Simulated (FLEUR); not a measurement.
# NaFeAs: parallel and opposed starts, part 2 of 3

Does NaFeAs prefer parallel or opposed moments?

FLEUR MaX-R8.1; PBE; all-electron FLAPW, Dirac cores, scalar-relativistic bands.

So far, largest spin moment in the muffin-tin sphere (μB): step 2 (start 1: ferro ++) 2.41.

### 3. Run 2 (antiferro +-)

An opposed order shows whether neighbours prefer unlike signs.

Input file inp.xml:

```
<?xml version="1.0" encoding="UTF-8" standalone="no"?>
<fleurInput fleurInputVersion="0.39">
   <comment>
      NaFeAs
   </comment>
   <calculationSetup>
      <cutoffs Kmax="3.6" Gmax="10.8" GmaxXC="10.8" numbands="0"/>
      <scfLoop itmax="90" minDistance="0.00002" maxIterBroyd="15" imix="Anderson" alpha="0.05" precondParam="0.0" spinf="2.0" sdNocoIR="T"/>
      <coreElectrons ctail="T" frcor="F" kcrel="0" coretail_lmax="0"/>
      <xcFunctional name="pbe" relativisticCorrections="F"/>
      <magnetism jspins="2"/>
      <soc l_soc="F" theta="0.0" phi="0.0" spav="F"/>
      <expertModes spex="0" secvar="F"/>
      <geometryOptimization l_f="F" forcealpha="1.0" forcemix="BFGS" epsdisp="0.00001" epsforce="0.00001"/>
      <ldaU l_linMix="F" mixParam="0.05" spinf="1.0"/>
   </calculationSetup>
   <cell>
      <bzIntegration valenceElectrons="80.0" mode="hist" fermiSmearingEnergy="0.00367493">
         <kPointListSelection listName="default-1"/>
         <xi:include xmlns:xi="http://www.w3.org/2001/XInclude" href="kpts.xml"> </xi:include>
      </bzIntegration>
      <xi:include xmlns:xi="http://www.w3.org/2001/XInclude" href="sym.xml"> </xi:include>
      <bulkLattice scale="1.0">
         <bravaisMatrix>
            <row-1>    7.3260292394899773     0.0000000000000000     0.0000000000000000</row-1>
            <row-2>    0.0000000000000000     7.3260292394899773     0.0000000000000000</row-2>
            <row-3>    0.0000000000000000     0.0000000000000000    13.8368888134948911</row-3>
         </bravaisMatrix>
      </bulkLattice>
   </cell>
   <atomSpecies>
      <species name="Sodium (Na)" element="Na" atomicNumber="11">
         <mtSphere radius="2.8" gridPoints="925" logIncrement="0.012"/>
         <atomicCutoffs lmax="10" lnonsphr="8"/>
         <electronConfig flipSpins="F">
            <coreConfig>(1s1/2)</coreConfig>
            <valenceConfig>(2s1/2) (2p1/2) (2p3/2) (3s1/2)</valenceConfig>
            <stateOccupation state="(3s1/2)" spinUp="0.500000" spinDown="0.500000"/>
         </electronConfig>
         <energyParameters s="3" p="3" d="3" f="4"/>
         <lo type="SCLO" l="0" n="2" eDeriv="0"/>
         <lo type="SCLO" l="1" n="2" eDeriv="0"/>
      </species>
      <species name="Iron (Fe) 2.801" element="Fe" atomicNumber="26">
         <mtSphere radius="2.3" gridPoints="761" logIncrement="0.016"/>
         <atomicCutoffs lmax="8" lnonsphr="6"/>
         <electronConfig flipSpins="F">
            <coreConfig>(1s1/2) (2s1/2) (2p1/2) (2p3/2)</coreConfig>
            <valenceConfig>(3s1/2) (3p1/2) (3p3/2) (4s1/2) (3d3/2) (3d5/2)</valenceConfig>
            <stateOccupation state="(3d3/2)" spinUp="1.4005" spinDown="0.9995"/>
            <stateOccupation state="(3d5/2)" spinUp="3.0" spinDown="0.6"/>
         </electronConfig>
         <energyParameters s="4" p="4" d="3" f="4"/>
         <lo type="SCLO" l="0" n="3" eDeriv="0"/>
         <lo type="SCLO" l="1" n="3" eDeriv="0"/>
      </species>
      <species name="Iron (Fe) -2.801" element="Fe" atomicNumber="26">
         <mtSphere radius="2.3" gridPoints="761" logIncrement="0.016"/>
         <atomicCutoffs lmax="8" lnonsphr="6"/>
         <electronConfig flipSpins="F">
            <coreConfig>(1s1/2) (2s1/2) (2p1/2) (2p3/2)</coreConfig>
            <valenceConfig>(3s1/2) (3p1/2) (3p3/2) (4s1/2) (3d3/2) (3d5/2)</valenceConfig>
            <stateOccupation state="(3d3/2)" spinUp="0.9995" spinDown="1.4005"/>
            <stateOccupation state="(3d5/2)" spinUp="0.6" spinDown="3.0"/>
         </electronConfig>
         <energyParameters s="4" p="4" d="3" f="4"/>
         <lo type="SCLO" l="0" n="3" eDeriv="0"/>
         <lo type="SCLO" l="1" n="3" eDeriv="0"/>
      </species>
      <species name="Arsenic (As)" element="As" atomicNumber="33">
         <mtSphere radius="2.3" gridPoints="761" logIncrement="0.016"/>
         <atomicCutoffs lmax="8" lnonsphr="6"/>
         <electronConfig flipSpins="F">
            <coreConfig>(1s1/2) (2s1/2) (2p1/2) (2p3/2) (3s1/2) (3p1/2) (3p3/2)</coreConfig>
            <valenceConfig>(4s1/2) (3d3/2) (3d5/2) (4p1/2) (4p3/2)</valenceConfig>
            <stateOccupation state="(4p1/2)" spinUp="0.500000" spinDown="0.500000"/>
            <stateOccupation state="(4p3/2)" spinUp="1.000000" spinDown="1.000000"/>
         </electronConfig>
         <energyParameters s="4" p="4" d="3" f="4"/>
      </species>
   </atomSpecies>
   <atomGroups>
      <atomGroup species="Sodium (Na)">
         <relPos label="                   1">.0000000000 1.000/2.000 .3571843000</relPos>
         <relPos label="                   2">1.000/2.000 .0000000000 -.3571843000</relPos>
         <force calculate="T" relaxXYZ="TTT"/>
      </atomGroup>
      <atomGroup species="Iron (Fe) 2.801">
         <relPos label="                   3">.0000000000 .0000000000 .0000000000</relPos>
         <force calculate="T" relaxXYZ="TTT"/>
      </atomGroup>
      <atomGroup species="Iron (Fe) -2.801">
         <relPos label="                   4">1.000/2.000 1.000/2.000 .0000000000</relPos>
         <force calculate="T" relaxXYZ="TTT"/>
      </atomGroup>
      <atomGroup species="Arsenic (As)">
         <relPos label="                   5">1.000/2.000 .0000000000 .2137191700</relPos>
         <relPos label="                   6">.0000000000 1.000/2.000 -.2137191700</relPos>
         <force calculate="T" relaxXYZ="TTT"/>
      </atomGroup>
   </atomGroups>
   <output dos="F" band="F" slice="F">
      <bandDOS minEnergy="-.5*Htr" maxEnergy="0.5*Htr" sigma="0.015" storeEVData="T"/>
      <plotting iplot="0" polar="F">
         <plot TwoD="T" vec1="  1.0  0.0  0.0" vec2="  0.0  1.0  0.0" vec3="  0.0  0.0  1.0" zero="  0.0  0.0  0.0" file="plot"/>
      </plotting>
      <moessbauerParams electricFieldGradient="F" isomerShift="F" coreHyperfine="F" valenceHyperfine="F"/>
   </output>
</fleurInput>
```

Input file crystal.txt:

```
NaFeAs
&input film=F cartesian=F /
3.87676772000  0.00000000000  0.00000000000
0.00000000000  3.87676772000  0.00000000000
0.00000000000  0.00000000000  7.32216623000
1.8897261246
1.0 1.0 1.0

6
11 0.00000000000  0.50000000000  0.35718430000
11 0.50000000000  0.00000000000  0.64281570000
26 0.00000000000  0.00000000000  0.00000000000 : 2.801
26 0.50000000000  0.50000000000  0.00000000000 : -2.801
33 0.50000000000  0.00000000000  0.21371917000
33 0.00000000000  0.50000000000  0.78628083000

&kpt div1=10 div2=10 div3=6 gamma=T /
```

Launch:

```sh
$ OMP_NUM_THREADS=1 inpgen -f crystal.txt > inpgen.log  # inp.xml is then edited as shown
$ OMP_NUM_THREADS=1 mpirun -n 4 fleur_MPI > fleur.log
```

The program printed:

```text
[banner, memory and clock lines left out]
Welcome to FLEUR        (www.flapw.de)
      MaX-Release 8.1          (www.max-centre.eu)

 ========== k-point set info ==========
 Selected k-point list: default-1
 k-point list type: mesh
 10 x 10 x 6
 Number of k points: 84

 ------------Calculation Setup---------------------------
 Number of PE/node        :            4
 Number of OMP-threads    :            1
 k-points in parallel     :            4
 pe's per k-point         :            1
 No of k-point loops      :           21
 Eigenvalue solver        :       lapack
 Number of basis functions:          635
 Approximate size of matrices (H+S) per k-point:         0.012 GB
 Iteration:     1   Distance:      18.96054759 me/bohr^3
 Iteration:     2   Distance:       8.90363923 me/bohr^3
 Iteration:     3   Distance:       5.83403497 me/bohr^3
 Iteration:     4   Distance:       6.39990560 me/bohr^3
 Iteration:     5   Distance:       2.90072611 me/bohr^3
 Iteration:     6   Distance:       2.82647496 me/bohr^3
 Iteration:     7   Distance:       1.63677869 me/bohr^3
 Iteration:     8   Distance:       1.57587103 me/bohr^3
 Iteration:     9   Distance:       1.05141121 me/bohr^3
 Iteration:    10   Distance:       1.03161508 me/bohr^3
[... 11 iterations left out ...]
 Iteration:    22   Distance:       0.00333386 me/bohr^3
 Iteration:    23   Distance:       0.00180307 me/bohr^3
 Iteration:    24   Distance:       0.00070677 me/bohr^3
 Iteration:    25   Distance:       0.00050128 me/bohr^3
 Iteration:    26   Distance:       0.00030520 me/bohr^3
 Iteration:    27   Distance:       0.00011773 me/bohr^3
 Iteration:    28   Distance:       0.00014447 me/bohr^3
 Iteration:    29   Distance:       0.00002123 me/bohr^3
 Iteration:    30   Distance:       0.00002001 me/bohr^3
 Iteration:    31   Distance:       0.00001916 me/bohr^3

 ********************************************************************
 Run finished successfully
 Stop message:
   all done
 ********************************************************************

--- out.xml (last complete iteration) ---
<iteration numberForCurrentRun="   31" overallNumber="   31">
         [... left out ...]
         <bandgap value="0.0021207740" units="eV"/>
         <sumValenceSingleParticleEnergies value="-68.0730962770" units="Htr"/>
         <FermiEnergy value="0.2121826944" units="Htr"/>
         <valenceDensity>
            <mtCharges spin="1">
               <mtCharge atomType="1" total="4.2439033" s="1.0938843" p="3.0954958" d="0.0431315" f="0.0089949"/>
               <mtCharge atomType="2" total="8.5479629" s="1.1676006" p="3.1727638" d="4.1983055" f="0.0076787"/>
               <mtCharge atomType="3" total="6.2418268" s="1.1407520" p="3.1399156" d="1.9504207" f="0.0086687"/>
               <mtCharge atomType="4" total="6.6449900" s="0.6753481" p="0.9597687" d="5.0012587" f="0.0067583"/>
            </mtCharges>
            <mtCharges spin="2">
               <mtCharge atomType="1" total="4.2439034" s="1.0938843" p="3.0954959" d="0.0431315" f="0.0089949"/>
               <mtCharge atomType="2" total="6.2418265" s="1.1407519" p="3.1399157" d="1.9504202" f="0.0086687"/>
               <mtCharge atomType="3" total="8.5479627" s="1.1676006" p="3.1727635" d="4.1983056" f="0.0076787"/>
               <mtCharge atomType="4" total="6.6449906" s="0.6753482" p="0.9597692" d="5.0012587" f="0.0067583"/>
            </mtCharges>
            <spinDependentCharge spin="1" total="39.9999995" interstitial="3.4324232" mtSpheres="36.5675764"/>
            <spinDependentCharge spin="2" total="40.0000005" interstitial="3.4324234" mtSpheres="36.5675771"/>
            <totalCharge value="80.0000000000"/>
         </valenceDensity>
         [... left out ...]
         <magneticMomentsInMTSpheres units="muBohr">
            <globalMagMoment atomType="1" vec="0.00000   0.00000   0.00000"/>
            <localMagMoment atomType="1" vec="0.00000   0.00000   0.00000"/>
            <globalMagMoment atomType="2" vec="0.00000   0.00000   2.30614"/>
            <localMagMoment atomType="2" vec="0.00000   0.00000   2.30614"/>
            <globalMagMoment atomType="3" vec="0.00000   0.00000  -2.30614"/>
            <localMagMoment atomType="3" vec="0.00000   0.00000  -2.30614"/>
            <globalMagMoment atomType="4" vec="0.00000   0.00000   0.00000"/>
            <localMagMoment atomType="4" vec="0.00000   0.00000   0.00000"/>
         </magneticMomentsInMTSpheres>
         [... left out ...]
         <totalEnergy value="    -7392.6936957930" units="Htr">
            <sumOfEigenvalues value="    -4254.4312034666">
               <coreElectrons value="-4186.3581071896"/>
               <valenceElectrons value="-68.0730962770"/>
            </sumOfEigenvalues>
            <densityCoulombPotentialIntegral value="-11383.2347511741"/>
            <densityEffectivePotentialIntegral value="-11783.8664480550"/>
            <chargeDenXCDenIntegral value="-308.4522787767"/>
            <FockExchangeEnergyValence value="0.0000000000"/>
            <FockExchangeEnergyCore value="0.0000000000"/>
         [... left out ...]
            <tkbTimesEntropy value="0.0050799169"/>
            <freeEnergy value="-7392.6987757098"/>
            <extrapolationTo0K value="-7392.6962357514"/>
         </totalEnergy>
         <densityConvergence units="me/bohr^3">
            <chargeDensity spin="1" distance="0.0000125107"/>
            <chargeDensity spin="2" distance="0.0000134988"/>
            <overallChargeDensity distance="0.0000176156"/>
            <spinDensity distance="0.0000191614"/>
         </densityConvergence>
      </iteration>
```

Elapsed: 7.3 min, on 4 MPI ranks of Arm Neoverse V2, shared host; peak memory 0.54 GiB.

Spin moment in the muffin-tin sphere by atom:

| atom | spin moment in the muffin-tin sphere (μB) |
| --- | --- |
| Na1 | 0.00 |
| Na2 | 0.00 |
| Fe3 | 2.31 |
| Fe4 | -2.31 |
| As5 | 0.00 |
| As6 | 0.00 |

Read from the output:

```yaml
free_energy: -201165.5818 eV
program_s_band_gap_on_this_mesh_in_a_metal_only_a_level_spacing: 0.002121 eV
magnetization: 0 μB
final_state: antiferromagnetic
```

It lies 52.9 meV a seeded atom under the first start, and its largest moment is 2.31 μB against 2.41 μB.

### 4. The states side by side

Free energies are divided by the number of seeded atoms.

Orders:

| start | final state | typed order kept | energy over the lowest (meV a seeded atom) | largest sphere moment (μB) | net moment (μB a primitive cell) | mesh matched | CPU time (s) |
| --- | --- | --- | --- | --- | --- | --- | --- |
| ferro ++ | ferromagnetic, with opposed induced moments | yes | 52.92 | 2.411 | 4.807 | yes | 876.8 |
| antiferro +- | antiferromagnetic | yes | 0 | 2.306 | 0 | yes | 1752 |

(Part 2 of 3 ends here.)

[Logs and program files are shortened in this print: banners, set-up blocks, solver, clock and traceback lines can be left out without a mark of their own.]

[Logs are printed without paths, hosts, clocks, repeated set-up lines and the standing remarks that a program may print on its own settings, such as how far it seeks lower states.]

[Hosts, paths, dates, database ids (printed as entryN), source tags and the programs' standing remarks are cut or masked in the printed files.]

[Where a cell is said to come from a database of computed structures, the database is the Materials Project.]
